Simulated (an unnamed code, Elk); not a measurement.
# Cost against accuracy in the optics of SnS2 (model structure)

How far do the settings move the optical read-outs of SnS2 (model structure)? The cell was made here by substitution or stacking, whether or not such a phase is known. The cell is first relaxed with the unnamed code.

Method: DFT, PBE, all-electron APW+lo, Dirac cores, scalar-relativistic bands, independent-particle optical response without local fields, in Elk 11.2.3 (patched build).

### 1. Set-up

The cell holds 3 atoms: 1 Sn and 2 S. Cell: a = 3.668 Å, b = 3.668 Å, c = 29.711 Å, α = 90.0°, β = 90.0°, γ = 90.0°. All Ge replaced by Sn in a single layer of GeS2. Vacuum lies along c. The height across the vacuum is the one that the program set for its solve, not the one typed.

### 2. Relaxation

The structure was built or cut out here, so it is relaxed before any spectrum is computed.

This step: DFT, PBE, plane-wave PAW, default files, scalar-relativistic, relaxation (unnamed code).

File input.yaml:

```yaml
crystal:
  lattice:
    - [3.66805766, 0.0, 0.0]
    - [0.0, 3.66805766, 0.0]
    - [0.0, 0.0, 18.80997154]
  atoms:
    - { symbol: Sn, position: [0.0, 0.5, 0.5] }
    - { symbol: S, position: [0.0, 0.0, 0.57856416] }
    - { symbol: S, position: [0.5, 0.5, 0.42143584] }
  periodic: [true, true, false]
kpoints:
  mp_grid: { grid: [6, 6, 1] }
scf:
  occupations: { method: fermi_dirac, width: 0.05 }
hamiltonian:
  xc: pbe
output:
  forces: true
  stress: true
relax:
  f_tol: 0.02
  max_steps: 50
  cell: {}
```

Run with:

```bash
$ dft run input.yaml --threads 4 --pin off --max-ram 8192MiB --backend cpu --events-out ev --progress --plain --runs-dir out
```

Numbers of over 12 decimals in the logs are rounded to 6 here.

The program printed:

```text
[...]
F+E_penalty+E_count = -7829.22530515 eV   max|allowed force component| = 3.789e-3 eV/Å   (the final SCF, on the basis selected at the relaxed cell)
  cell:  # Å, volume = 425.4664 Å³
    - [3.784189, 0.0, 0]
    - [0.0, 3.784189, 0.0]
    - [0, 0.0, 29.711158]
  atoms:
    - { symbol: Sn, position: [0, 0.500000, 0.316547] }
    - { symbol: S, position: [0, 0.0, 0.368333] }
    - { symbol: S, position: [0.500000, 0.500000, 0.264762] }
[key lines of the parts left out:]
SCF converged after 6 iterations
Free energy (F): -7829.225305 eV
Fermi energy:    -5.374577 eV
P = ½ c Tr σ = 0.0361 N/m
```

Elapsed: 6.8 s, on 4 threads of Arm Neoverse V2, shared host; peak memory 0.58 GiB.

With the open boundary the program solves in a cell lengthened to 29.7 Å along the normal; volumes below are of that cell.

Relaxation path:

```
step  energy less that of the first step (eV)  largest force component (eV/Å)  volume (Å³)
   1                                   0.0000                          1.2809       399.75
   2                                  -0.1517                          0.2414       411.08
   3                                  -0.1694                          0.0299       421.25
   4                                  -0.1707                          0.0049       425.47
  5*                                  -0.1719                          0.0038       425.47
```

Relaxation steps marked * repeat the geometry before them on a plane-wave basis chosen anew for their cell, so energy and pressure can jump there.

The run keeps the 8 symmetry operations that it works with, so distortions that break them were not tested.

```
cell as run  before  after  change
      a (Å)   3.668  3.784  +3.2 %
      b (Å)   3.668  3.784  +3.2 %
```

The atoms that moved most (Å, along periodic axes as changes of fractional coordinates times the final cell, across vacuum about the mean position):

```
atom     dx     dy      dz  length
  S2  0.000  0.000   0.061   0.061
  S3  0.000  0.000  -0.061   0.061
```

Final coordinates:

```xyz
3
Lattice="3.7842 0.0000 0.0000 0.0000 3.7842 0.0000 0.0000 0.0000 29.7112" Properties=species:S:1:pos:R:3
Sn    0.0000    1.8921    9.4050
S     0.0000    0.0000   10.9436
S     1.8921    1.8921    7.8664
```

The relaxation ends with a largest force component of 0.0038 eV/Å.

### 3. Ground state

The self-consistent density comes first; it also tells whether there is a gap, which decides the occupations and the need for a Drude term.

This step: DFT, PBE, all-electron APW+lo, Dirac cores, scalar-relativistic bands, ground state (Elk 11.2.3 (patched build)).

The cell differs from the one that the last finished run ended in (c 29.711 → 18.810 Å).

File elk.in:

```
tasks
  0
  120

xctype
  20

nempty
  30

lorbcnd
  .true.

rgkmax
  7.0

swidth
  0.0018375

maxscl
  100

epsengy
  1e-05

sppath
  './'

avec
  7.151081544201 0.000000000000 0.000000000000
  0.000000000000 7.151081544201 0.000000000000
  0.000000000000 0.000000000000 35.545694622605

atoms
  2
  'Sn.in'
  1
  0.000000000000 0.500000000000 0.500000000000   0.000 0.000 0.000
  'S.in'
  2
  1.000000000000 0.000000000000 0.581797227300   0.000 0.000 0.000
  0.500000000000 0.500000000000 0.418202772700   0.000 0.000 0.000

ngridk
  15 15 1
```

Run with:

```bash
$ OMP_NUM_THREADS=4 elk
```

The program printed:

```text
┌─────────────────────────┐
│ Elk code version 11.2.3 │
└─────────────────────────┘

All units are atomic (Hartree, Bohr, etc.)

┌─────────────────────────────────────────────────┐
│ Ground-state run starting from atomic densities │
└─────────────────────────────────────────────────┘

Lattice vectors :
   7.151081544       0.000000000       0.000000000
   0.000000000       7.151081544       0.000000000
   0.000000000       0.000000000       35.54569462

Reciprocal lattice vectors :
  0.8786342693       0.000000000       0.000000000
[...]
atom 2                    :    14.14700477     (  0.1459793568E-03)
 total in muffin-tins        :    76.12848154
 total calculated charge     :    81.99964476
 total charge                :    82.00000000
 error                       :   0.3552379980E-03

┌──────────────────────────────┐
│ Self-consistent loop stopped │
└──────────────────────────────┘

Warning : core states of species 1 leak from the muffin-tin :   0.1449525767E-03

Warning : core states of species 2 leak from the muffin-tin :   0.1459793568E-03

Warning : the occupied levels lie far from the species files' linearisation energy :   0.3763772254

Wrote STATE.OUT
[key lines of the parts left out:]
total energy                :     -6977.5035395067
```

Read-outs, printed or worked out from the files:

| Property | Result |
| --- | --- |
| total energy | -6978 Ha |
| Fermi energy | -2.660 eV |
| DOS at the Fermi level | 7.47e-7 states/eV/cell |
| gap on the k-mesh | 1.448 eV |
| direct gap on the mesh | 1.715 eV |

There is a gap, 1.45 eV on this mesh (points off the mesh can give less), so no carriers' term is needed.

### 4. Independent particles

With the density converged, the vertical transitions are summed over the zone.

This step: DFT, PBE, all-electron APW+lo, Dirac cores, scalar-relativistic bands, independent-particle optical response without local fields (Elk 11.2.3 (patched build)).

elk.in, as its differences from that of step 3:

```diff
@@ -1,4 +1,7 @@
 tasks
-  0
-  120
+  121
+
+optcomp
+  1 1
+  3 3
 
@@ -17,9 +20,7 @@
 swidth
-  0.0018375
+  0.0036749
 
-maxscl
-  100
-
-epsengy
-  1e-05
+wplot
+  400 100 0
+  0.0 0.55124
```

Run with:

```bash
$ OMP_NUM_THREADS=4 elk
```

The program printed:

```text
┌─────────────────────────────────┐
│ Elk code version 11.2.3 started │
└─────────────────────────────────┘

Info(readinput): the functional depends on the density's gradient
 muffin-tin radial points multiplied by    2.00000
 (not where nrmtscf is given)

┌────────────────────┐
│ Current task : 121 │
└────────────────────┘
Info(checkmt): changed muffin-tin radius of species 1 (Sn) from   2.6000 to   2.4692
Info(checkmt): changed muffin-tin radius of species 2 (S) from   2.2000 to   2.0893

Info(findsymcrys): atomic basis shift (lattice) :
   0.000000000      0.5000000000      0.5000000000
See GEOMETRY.OUT for new atomic positions

Info(dielectric):
 dielectric tensor written to EPSILON_ij.OUT
 optical conductivity written to SIGMA_ij.OUT
 for components
  i = 1, j = 1
  i = 3, j = 3

┌──────────────────┐
│ Elk code stopped │
└──────────────────┘
```

Read-outs, printed or worked out from the files:

| Quantity | Value |
| --- | --- |
| static polarisability along x | 2.470 Å |
| strongest absorbance peak | 4.964 eV |
| peak absorbance | 13.89 % |

The absorbance of the free sheet, E ∥ x has structure finer than the step of the table below, so its rows give means over 0.5 eV, whole bins alone (the curve runs from 0 to 15.0 eV). Peaks (eV: height): 4.09: 12.7, 4.39: 11.7, 4.95: 13.9, 6.56: 11.9, 7.99: 13.1, 9.15: 11.1, 10.88: 9.42.

Values under the direct gap are tails of Lorentzian lines. Absorbance of the free sheet, E ∥ x against photon energy; means over each step:

photon energy (eV), absorbance of the free sheet, E ∥ x (%) and a bar:
```
      0.5        0.0 
      1.0        0.0 
      1.5        0.2 
      2.0        1.0 ##
      2.5        0.6 #
      3.0        0.9 ##
      3.5        2.3 ######
      4.0        9.8 ########################
      4.5        8.9 #####################
      5.0       12.4 ##############################
      5.5       10.6 ##########################
      6.0        7.2 #################
      6.5       10.4 #########################
      7.0       10.2 #########################
      7.5       11.0 ###########################
      8.0       12.0 #############################
      8.5        9.3 ######################
      9.0        9.3 ######################
      9.5        8.0 ###################
     10.0        6.2 ###############
     10.5        7.0 #################
     11.0        8.4 ####################
     11.5        6.1 ###############
     12.0        4.0 ##########
     12.5        3.2 ########
     13.0        3.1 #######
     13.5        3.0 #######
     14.0        2.9 #######
     14.5        2.8 #######
```

### 5. RPA with local fields

Local fields let the induced charge screen the field inside the cell, which as a rule lowers ε, most along directions where the density is uneven.

This step: DFT, PBE, all-electron APW+lo, Dirac cores, scalar-relativistic bands, RPA, optical limit (Elk 11.2.3 (patched build)).

elk.in, as its differences from that of step 4:

```diff
@@ -1,3 +1,9 @@
 tasks
-  121
+  320
+
+fxctype
+  1
+
+gmaxrf
+  2.2
```

Run with:

```bash
$ OMP_NUM_THREADS=4 elk
```

The program printed:

```text

```

The run was cut off at its time limit.

### 6. Loss at finite momentum

The inverse dielectric function at finite momentum is what electrons and inelastic X-rays measure.

This step: DFT, PBE, all-electron APW+lo, Dirac cores, scalar-relativistic bands, RPA, finite momentum transfer (Elk 11.2.3 (patched build)).

elk.in, as its differences from that of step 5:

```diff
@@ -9,5 +9,4 @@
 
-optcomp
-  1 1
-  3 3
+vecql
+  0.266666666667 0.000000000000 0.000000000000
 
@@ -30,3 +29,3 @@
   400 100 0
-  0.0 0.55124
+  0.0 1.10248
```

Run with:

```bash
$ OMP_NUM_THREADS=4 elk
```

The program printed:

```text

```

The run was cut off at its time limit.

### 7. Outcome

```
static polarisability along x : 2.47 Å
strongest absorbance peak     : 4.96 eV
peak absorbance               : 13.9 %
```

In the base run the highest peak of the absorbance is 13.9 % of normally incident light, at 4.96 eV (E ∥ x, up to 15 eV). Excitons and phonon-assisted transitions are missing, and so are local fields; PBE gaps are as a rule too small, which pulls the onset down and the polarisability up. Spin-orbit coupling is left out although heavy atoms are present. The sum runs over mesh points, so small or evenly spaced maxima can still be ripples of the mesh. In the base run the cell is 18.8 Å high, and the in-plane polarisability is (ε − 1) times that height over 4π; a run in another cell uses its own height. Besides steps told in other documents, this task had 3 steps that ran out of time; those not told in a step above aren't shown.

[Machine, clock and banner lines and Python warnings are left out of the logs.]

[Logs are printed without paths, hosts, clocks, repeated set-up lines and the standing remarks that a program may print on its own settings, such as how far it seeks lower states.]

[Hosts, paths, dates, database ids (printed as entryN), source tags and the programs' standing remarks are cut or masked in the printed files.]
